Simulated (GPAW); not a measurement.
# Near-edge structure at the Cu K edge of KCuCl3 (Pm-3m), part 2 of 2

Aim: the near-edge shape at the Cu K edge of KCuCl3 (Pm-3m), and what the core hole does to it.

GPAW 26.7.0; X-ray absorption from dipole matrix elements to empty bands, plane-wave PAW LDA.

So far. Step 2 (The field without a hole): The mesh shows no gap, so the system is treated as a metal and the core electron is put at the Fermi level (neutral cell). Step 3 (Spectrum without a core hole, Cu atom 1): Main maxima below 30 eV (height): 9.8 eV (1.89), 13.6 eV (1.22) and 18.8 eV (1.74). A K edge sees empty p states on the absorber.

## Step 5: Spectrum with XCH, Cu atom 1

The holes are 6.8 Å apart. In GPAW the data set carries the hole's charge, so charge=0 means a charged cell and charge=-1 a neutral one. The excited electron is kept in the cell, where it fills the lowest empty states and screens the hole. After the field has converged, empty bands are computed with the density fixed and the dipole matrix elements are summed.

xas.py

```python
import numpy as np
from ase import Atoms
from ase.parallel import parprint, paropen
from gpaw import GPAW, PW, FermiDirac, Mixer, MixerDif, setup_paths
from gpaw.test import gen
setup_paths.insert(0, '.')
gen('Cu', name='fch1s', xcname='LDA', corehole=(1, 0, 1), write_xml=True)
from gpaw.mpi import world
world.barrier()

atoms = Atoms('Cu2K2Cl6',
    cell=[[4.79805202, 0, 4.79805202],
     [0, 4.79805202, 4.79805202],
     [-4.79805202, 0, 4.79805202]],
    scaled_positions=[[0.25, 0.5, 0.75],
     [0.75, 0.5, 0.25],
     [0, 0, 0],
     [0.5, 0, 0.5],
     [0, 0.5, 0.5],
     [0.5, 0.5, 0],
     [0.5, 0, 0],
     [0, 0, 0.5],
     [0, 0.5, 0],
     [0.5, 0.5, 0.5]],
    magmoms=[1.0, 1.0, 0.0, 0.0, 0.0, 0.0, 0.0, 0.0, 0.0, 0.0],
    pbc=True)
atoms.calc = calc = GPAW(legacy_gpaw=True, mode=PW(430, force_complex_dtype=True), xc='LDA', setups={0: 'fch1s'},
    kpts={'size': (4, 4, 4), 'gamma': True}, occupations=FermiDirac(0.1),
    charge=-1, mixer=MixerDif(0.05, 8, 50), maxiter=150,
    convergence={'density': 0.0001, 'eigenstates': 1e-6}, txt='scf.txt')
energy = atoms.get_potential_energy() + calc.get_reference_energy()
ef = calc.get_fermi_level()
out = dict(energy=energy, fermi=ef, forces=atoms.get_forces().tolist(), magmoms=atoms.get_magnetic_moments().tolist())
parprint(f'all-electron energy {energy:.4f} eV, Fermi level {ef:.4f} eV')
ev = np.array([[calc.get_eigenvalues(k, s) for k in range(len(calc.get_ibz_k_points()))] for s in range(calc.get_number_of_spins())])
out['homo'], out['lumo'], out['counts'] = ev[ev < ef].max(), ev[ev > ef].min(), sorted(set((ev < ef).sum((0, 2)).tolist()))
out['filled'] = (ev[:, 0] < ef).sum(1).tolist()

from ase.units import Ha
from gpaw.xas import dipole_matrix_elements
nb = int(calc.get_number_of_electrons() / 2) + 134
top, nb = nb, nb + 8 + nb // 12
nscf = calc.fixed_density(kpts={'size': (4, 4, 4), 'gamma': True}, nbands=nb,
    convergence={'bands': top, 'eigenstates': 5e-3}, maxiter=60, txt='nscf.txt')
cell = atoms.cell.array
ops = [cell.T @ U.T @ np.linalg.inv(cell.T) for U in nscf.wfs.kd.symmetry.op_scc]
E = np.arange(-6, 34, 0.1)
fwhm = np.interp(E, [4, 25], [1.55, 3.5])
Y, X, zero, highest = 0, 0, 1e9, 1e9
for spin in range(nscf.get_number_of_spins()):
    wfs = nscf.wfs
    mine = wfs.bd.get_slice()  # this rank's bands
    A = dipole_matrix_elements(wfs.setups[0])
    eps = np.zeros((wfs.kd.nibzkpts, nb))
    d = np.zeros((3, A.shape[1], wfs.kd.nibzkpts, nb), complex)
    for kpt in wfs.kpt_u:
        if kpt.s == spin and 0 in kpt.P_ani:
            eps[kpt.k, mine] = kpt.eps_n * Ha
            d[:, :, kpt.k, mine] = (kpt.weight * wfs.nspins / 2) ** 0.5 * np.inner(A, kpt.P_ani[0])
    world.sum(eps)
    world.sum(d)
    T = np.einsum('amkn,bmkn->abkn', d, d.conj()).real
    T = sum(np.einsum('ai,ijkn,bj->abkn', R, T, R) for R in ops) / len(ops)
    empty = eps > ef
    zero, highest = min(zero, eps[empty].min()), min(highest, eps[:, top - 1].min())
    lines = [(eps, T, empty)] if spin == 0 else lines + [(eps, T, empty)]
for eps, T, empty in lines:
    f = np.einsum('aakn->akn', T).reshape(3, -1)
    x = eps.ravel() - zero
    w = np.interp(x, E, fwhm) / 2.35482
    g = np.exp(-0.5 * ((E[:, None] - x) / w) ** 2) / (w * (2 * np.pi) ** 0.5)
    Y = Y + (f * empty.ravel()) @ g.T
    X = X + (f * ~empty.ravel()) @ g.T
out.update(E=E.round(2).tolist(), xas=Y.tolist(), xes=X.tolist(), zero=zero, valid=highest - zero, nk=len(eps), nb=nb)
for i in range(0, len(E), 10):
    parprint(f'{E[i]:7.2f}', *(f'{v:10.3e}' for v in Y[:, i]))
import json
with paropen('out.json', 'w') as f:
    json.dump(out, f)
```

Launch:

```
$ OMP_NUM_THREADS=1 mpirun -n 4 gpaw python xas.py
```

Numbers of over 12 decimals in the logs are rounded to 6 here.

The program printed:

```text
Input parameters:
  charge: -1
  convergence: {density: 0.0001,
                eigenstates: 1e-06}
  kpts: {gamma: True,
         size: (4, 4, 4)}
  maxiter: 150
  mixer: {backend: pulay,
          beta: 0.05,
          method: difference,
          nmaxold: 8,
          weight: 50}
  mode: {ecut: 430.0,
         force_complex_dtype: True,
         name: pw}
  occupations: {fixmagmom: False,
                name: fermi-dirac,
                width: 0.1}
  setups: {0: fch1s}

Initialize ...

[... PAW data sets ...]

Reference energy: -188699.415120  # eV

Spin-polarized calculation.
Initial magnetic moment: 2.000000

[... convergence settings ...]
Symmetries present (total): 24
  [... symmetry matrices ...]

64 k-points: 4 x 4 x 4 Monkhorst-Pack grid + [1/8,1/8,1/8]
8 k-points in the irreducible part of the Brillouin zone
       k-points in crystal coordinates                weights
   0:     0.00000000    0.00000000    0.00000000          1/64
   1:     0.25000000    0.25000000    0.00000000          8/64
   2:     0.25000000    0.25000000    0.25000000          6/64
   3:     0.50000000    0.25000000    0.00000000         12/64
   4:     0.50000000    0.25000000    0.50000000          6/64
   5:     0.50000000    0.50000000    0.00000000          4/64
   6:     0.50000000    0.50000000    0.25000000         24/64
   7:     0.50000000    0.50000000    0.50000000          3/64

Wave functions: Plane wave expansion
  Cutoff energy: 430.000 eV
  Number of coefficients (min, max): 4456, 4520
  Pulay-stress correction: 0.000000 eV/Ang^3 (de/decut=0.000000)
  Using FFTW library
  Wavefunction extrapolation:
    Improved wavefunction reuse through dual PAW basis

Occupation numbers: Fermi-Dirac:
  width: 0.1000  # eV

Eigensolver
   Davidson(niter=2)

Densities:
  Coarse grid: 35*35*35 grid
  Fine grid: 70*70*70 grid
  Total Charge: 0.000000

Density mixing:
  Method: difference
  Backend: pulay
  Linear mixing parameter: 0.05
  old densities: 8
  Width of damping distribution: 1.1
  Damping of long wavelength oscillations: 50

[... Hamiltonian set-up ...]
Number of atoms: 10
Number of atomic orbitals: 52
Number of bands in calculation: 52
Number of valence electrons: 83
Bands to converge: occupied

... initialized

Initializing position-dependent things.

Density initialized from atomic densities
Creating initial wave functions:
  52 bands from LCAO basis set

         Cu    Cl    Cu

         Cl          Cl
             K

               Cl
       Cl          Cl

             K

Atomic positions and initial magnetic moments

Positions:
   0 Cu    -2.399026    2.399026    7.197078    ( 0.0000,  0.0000,  1.0000)
   1 Cu     2.399026    2.399026    7.197078    ( 0.0000,  0.0000,  1.0000)
   2 K      0.000000    0.000000    0.000000    ( 0.0000,  0.0000,  0.0000)
   3 K      0.000000    0.000000    4.798052    ( 0.0000,  0.0000,  0.0000)
   4 Cl    -2.399026    2.399026    4.798052    ( 0.0000,  0.0000,  0.0000)
   5 Cl     2.399026    2.399026    4.798052    ( 0.0000,  0.0000,  0.0000)
   6 Cl     2.399026    0.000000    2.399026    ( 0.0000,  0.0000,  0.0000)
   7 Cl    -2.399026    0.000000    2.399026    ( 0.0000,  0.0000,  0.0000)
   8 Cl     0.000000    2.399026    2.399026    ( 0.0000,  0.0000,  0.0000)
   9 Cl     0.000000    2.399026    7.197078    ( 0.0000,  0.0000,  0.0000)

Unit cell:
           periodic     x           y           z      points  spacing
  1. axis:    yes    4.798052    0.000000    4.798052    35     0.1583
  2. axis:    yes    0.000000    4.798052    4.798052    35     0.1371
  3. axis:    yes   -4.798052    0.000000    4.798052    35     0.1583

  Lengths:   6.785470   6.785470   6.785470
  Angles:   60.000000  90.000000  60.000000

Effective grid spacing dv^(1/3) = 0.1727

iter:   1   -81.050982                   +2.0331
iter:   2   -77.735139   -0.98  -1.26    +0.9183
[...]
iter:  25   -75.116602c  -5.46  -3.70    -0.0093
iter:  26   -75.116475c  -5.07  -3.86    -0.0093
iter:  27   -75.116483c  -5.90  -4.10c   -0.0093
iter:  28   -75.116495c  -5.98  -4.25c   -0.0093
iter:  29   -75.116502c  -6.61c -4.35c   -0.0093

Converged after 29 iterations.

Dipole moment: (-0.239957, -0.000000, -0.000000) |e|*Ang

Total magnetic moment: (0.000000, 0.000000, -0.009314)
Local magnetic moments:
   0 Cu ( 0.000000,  0.000000, -0.005297)
   1 Cu ( 0.000000,  0.000000, -0.003560)
   2 K  ( 0.000000,  0.000000,  0.000002)
   3 K  ( 0.000000,  0.000000,  0.000002)
   4 Cl ( 0.000000,  0.000000,  0.000225)
   5 Cl ( 0.000000,  0.000000,  0.000225)
   6 Cl ( 0.000000,  0.000000,  0.000225)
   7 Cl ( 0.000000,  0.000000,  0.000225)
   8 Cl ( 0.000000,  0.000000,  0.000225)
   9 Cl ( 0.000000,  0.000000,  0.000225)

Energy contributions relative to reference atoms: (reference = -188699.415120)

Kinetic:        +20.068290
Potential:      -22.282116
External:        +0.000000
XC:             -71.755727
Entropy (-ST):   -0.118378
Local:           -1.087760
SIC:             +0.000000
--------------------------
Free energy:    -75.175692
Extrapolated:   -75.116502

Spin contamination: 0.004067 electrons
Showing only first 2 kpts
                      Up                     Down
 Kpt  Band  Eigenvalues  Occupancy  Eigenvalues  Occupancy
  0    39      1.87547    0.99809      1.87569    0.99809
  0    40      2.82418    0.03815      2.82088    0.03937
  0    41      2.82418    0.03815      2.82088    0.03937
  0    42      4.32283    0.00000      4.26450    0.00000

  1    39      1.72158    0.99959      1.72179    0.99959
  1    40      2.47657    0.56184      2.47182    0.57350
  1    41      2.47657    0.56184      2.47182    0.57350
  1    42      5.18153    0.00000      5.12718    0.00000

Fermi level: 2.50143

No gap
No difference between direct/indirect transitions

Forces in eV/Ang:
  0 Cu    0.00000   -0.00000    0.00000
  1 Cu    0.00000    0.00000   -0.00000
  2 K     0.00000   -0.00000   -0.00000
  3 K    -0.00000    0.00000    0.00000
  4 Cl   -0.00000    0.00000   -0.22395
  5 Cl   -0.00000   -0.00000    0.22395
  6 Cl   -0.00000   -0.22395    0.00000
  7 Cl    0.00000    0.22395    0.00000
  8 Cl   -0.22395   -0.00000   -0.00000
  9 Cl    0.22395    0.00000    0.00000
Scalar-relativistic atomic LDA calculation for Cu (Copper, Z=29)
Core hole in 1s state (1s occupation: 1.0)
600 radial gridpoints.
|------------------------------------------------|
|------------------------------------------------|
[... the atom generator's iteration count ...]

Energy contributions:
-------------------------
Kinetic:    +1336.692400
XC:           -57.131451
Potential:  -2600.779951
-------------------------
Total:      -1321.219003

state      eigenvalue         ekin         rmax
-----------------------------------------------
1s^1.0 :  -337.058981   426.036309        0.034
2s^2.0 :   -41.859242    83.018235        0.193
2p^6.0 :   -37.118937    82.366106        0.153
3s^2.0 :    -4.941495    18.413630        0.596
3p^6.0 :    -3.402187    16.582998        0.594
3d^10.0:    -0.747943    11.230631        0.562
4s^1.0 :    -0.517664     1.791433        2.006
4p^0.0 :    -0.294182     1.077284        2.520
-----------------------------------------------
(units: Bohr and Hartree)

Generating PAW setup
Kinetic energy of the core from tauc = 1233.538363194992
Cutoffs:
rc(s)=2.200
rc(p)=2.200
rc(d)=2.000
rc(vbar)=1.800
rc(comp)=2.000
rc(nct)=2.200

Kinetic energy of the core states: 1222.594660
Charge: 1.0
Core electrons: 17.0
Valence electrons: 11.0
Pseudo-core charge: 0.267927
Shape function alpha=2.500
Pseudo-electron charge 3.306954
state    eigenvalue         norm
--------------------------------
4s(1) :    -0.517664     1.110086
*s    :     0.482336
4p(0) :    -0.294182     1.012069
*p    :     0.705818
3d(10):    -0.747943     0.192894
*d    :     0.252057
--------------------------------

Diagonalizing with gridspacing h=0.050

state   all-electron     PAW
-------------------------------
4s:      -0.517664    -0.517809
4p:      -0.294182    -0.294289
3d:      -0.747943    -0.748405
*f:                   -0.018700
-------------------------------
all-electron energy -188774.5316 eV, Fermi level 2.5014 eV
  -6.00  1.005e-26  1.005e-26  1.005e-26
  -5.00  3.293e-21  3.293e-21  3.293e-21
  -4.00  1.073e-16  1.073e-16  1.073e-16
  -3.00  3.476e-13  3.476e-13  3.476e-13
  -2.00  1.120e-10  1.120e-10  1.120e-10
  -1.00  3.590e-09  3.590e-09  3.590e-09
  -0.00  1.145e-08  1.145e-08  1.145e-08
[...]
31.00  4.196e-07  4.196e-07  4.196e-07
  32.00  3.835e-07  3.835e-07  3.835e-07
  33.00  3.304e-07  3.304e-07  3.304e-07
```

Run time: 73 s. Hardware: 4 MPI ranks of Intel Xeon 6975P-C (Granite Rapids), shared host; peak memory 0.53 GiB; 4.8 min of CPU time.

The Cu K spectrum, Cu atom 1, excited-electron core hole (neutral cell) (energy from the lowest empty level; intensity scaled to a mean of 1 over the first 20 eV):

| E (eV) | intensity |
| --- | --- |
| -2.0 | 0.00 |
| -1.4 | 0.00 |
| -0.8 | 0.02 |
| -0.2 | 0.03 |
| 0.4 | 0.03 |
| 1.0 | 0.01 |
| 1.6 | 0.01 |
| 2.2 | 0.02 |
| 2.8 | 0.05 |
| 3.4 | 0.10 |
| 4.0 | 0.20 |
| 4.6 | 0.39 |
| 5.2 | 0.67 |
| 5.8 | 0.93 |
| 6.4 | 1.15 |
| 7.0 | 1.47 |
| 7.6 | 1.84 |
| 8.2 | 2.09 |
| 8.8 | 2.14 |
| 9.4 | 1.94 |
| 10.0 | 1.59 |
| 10.6 | 1.28 |
| 11.2 | 1.10 |
| 11.8 | 1.03 |
| 12.4 | 1.07 |
| 13.0 | 1.16 |
| 13.6 | 1.19 |
| 14.2 | 1.08 |
| 14.8 | 0.90 |
| 15.4 | 0.81 |
| 16.0 | 0.88 |
| 16.6 | 1.06 |
| 17.2 | 1.25 |
| 17.8 | 1.39 |
| 18.4 | 1.45 |
| 19.0 | 1.43 |
| 19.6 | 1.31 |
| 20.2 | 1.15 |
| 20.8 | 0.98 |
| 21.4 | 0.85 |
| 22.0 | 0.76 |
| 22.6 | 0.70 |
| 23.2 | 0.68 |
| 23.8 | 0.71 |
| 24.4 | 0.78 |
| 25.0 | 0.90 |
| 25.6 | 1.03 |
| 26.2 | 1.13 |
| 26.8 | 1.18 |
| 27.4 | 1.19 |
| 28.0 | 1.17 |
| 28.6 | 1.17 |
| 29.2 | 1.20 |
| 29.8 | 1.23 |
| 30.4 | 1.25 |
| 31.0 | 1.24 |
| 31.6 | 1.18 |

Main maxima below 30 eV (height): 8.6 eV (2.15), 13.4 eV (1.19) and 18.6 eV (1.45). 

The total-energy difference is 8960.33 eV.

## Step 6: With and without the hole

Both curves are counted from their own zero, so only the shift of weight within the empty states shows.

| E (eV) | no hole | XCH |
| --- | --- | --- |
| -2.0 | 0.00 | 0.00 |
| -1.0 | 0.01 | 0.01 |
| 0.0 | 0.03 | 0.03 |
| 1.0 | 0.01 | 0.01 |
| 2.0 | 0.00 | 0.02 |
| 3.0 | 0.05 | 0.06 |
| 4.0 | 0.20 | 0.20 |
| 5.0 | 0.33 | 0.57 |
| 6.0 | 0.69 | 1.00 |
| 7.0 | 1.22 | 1.47 |
| 8.0 | 1.55 | 2.03 |
| 9.0 | 1.74 | 2.10 |
| 10.0 | 1.88 | 1.59 |
| 11.0 | 1.54 | 1.14 |
| 12.0 | 1.22 | 1.03 |
| 13.0 | 1.18 | 1.16 |
| 14.0 | 1.20 | 1.13 |
| 15.0 | 0.98 | 0.85 |
| 16.0 | 0.90 | 0.88 |
| 17.0 | 1.17 | 1.19 |
| 18.0 | 1.57 | 1.42 |
| 19.0 | 1.74 | 1.43 |
| 20.0 | 1.42 | 1.21 |
| 21.0 | 0.97 | 0.93 |
| 22.0 | 0.81 | 0.76 |
| 23.0 | 0.85 | 0.69 |
| 24.0 | 0.89 | 0.72 |
| 25.0 | 0.98 | 0.90 |
| 26.0 | 1.12 | 1.10 |
| 27.0 | 1.20 | 1.19 |
| 28.0 | 1.20 | 1.17 |
| 29.0 | 1.24 | 1.19 |
| 30.0 | 1.38 | 1.24 |
| 31.0 | 1.47 | 1.24 |
| 32.0 | 1.37 | 1.13 |

With each curve scaled to its own mean, the area from −2 to 6 eV with the hole is 1.4 against 0.9, and the centre of weight from −1 to 20 eV moves by -0.6 eV: the hole pulls the absorber's empty states down.

## Step 7: Runs not followed above

These runs aren't followed: redraws of a spectrum that repeat one shown, runs with a planted fault or a state judged unsound, or a program's part that gave no sound spectrum.

| program | step | status | elapsed |
| --- | --- | --- | --- |
| GPAW | spectrum with XCH | converged | 18 s |

## Step 8: Results

```
absorber and edge                                    : Cu K, atom 1 of the ground-state input (counted from 1)
surroundings                                         : 6 Cl at 2.40 Å (octahedral, site symmetry m-3m)
highest intensity below 24 eV                        : 8.6 eV above the zero, height 2.15
photon energy of the zero (spin-polarised hole, raw) : 8960.3 eV (LDA puts this hole about 18 eV below PBE, itself good to a few eV)
```

**Reading.** The Cu K edge of atom 1, with 6 Cl at 2.40 Å (octahedral, site symmetry m-3m), has its highest intensity of the first 24 eV at 8.6 eV above the zero, near 8969 eV in photon energy (LDA puts this hole about 18 eV below PBE, itself good to a few eV), 2.2 times the mean level of the first 20 eV (Gaussian full width 1.55 eV up to 4 eV, rising linearly to 3.5 eV at 25 eV). With each curve scaled to its own mean, the area from −2 to 6 eV with the hole is 1.4 against 0.9, and the centre of weight from −1 to 20 eV moves by -0.6 eV: the hole pulls the absorber's empty states down. 2 further runs of this session are left out of this account as redundant. The hole lies in one spin channel, while the script sums the empty states of both and takes the lower zero; where the two channels are split, this blurs and shifts the curve. The script folds with a Gaussian, whereas the core hole's own line is a Lorentzian, so the onset is too steep and the first peak too high. The unit cell's mesh shows no gap over 0.35 eV. That is right for a metallic compound; for a small-gap or correlated insulator it would be the fault of the functional or of the assumed magnetic order, and the hole would be screened too well. Quadrupole 1s→3d transitions, which feed the pre-edge, are not in the dipole spectrum. The starting moments shrank to 0.00 μB or less, so this is hardly a magnetic state. The mesh is coarse (0.33 Å⁻¹ between points), so small maxima may be mesh ripples. Lifetime broadening is put in by hand, and intensities beyond about 20 eV depend on it and on the partial waves; weight that the partial waves miss at high energy is lost. The structure is a computed Materials Project entry and may be a hypothetical form.

[Banner, clock and machine lines of the logs are left out without a mark of their own.]

[Logs are printed without paths, hosts, clocks, repeated set-up lines and the standing remarks that a program may print on its own settings, such as how far it seeks lower states.]

[Hosts, paths, dates, database ids (printed as entryN), source tags and the programs' standing remarks are cut or masked in the printed files.]

[Lists of maxima count a maximum above −3 eV only where it reaches 4 % of the highest in the window and stands out from its surroundings by 2 % of it (1.5 % where it reaches 55 %); shoulders and weaker maxima are passed over, and of the rest the first, up to two pre-edge ones and the few strongest are named.]
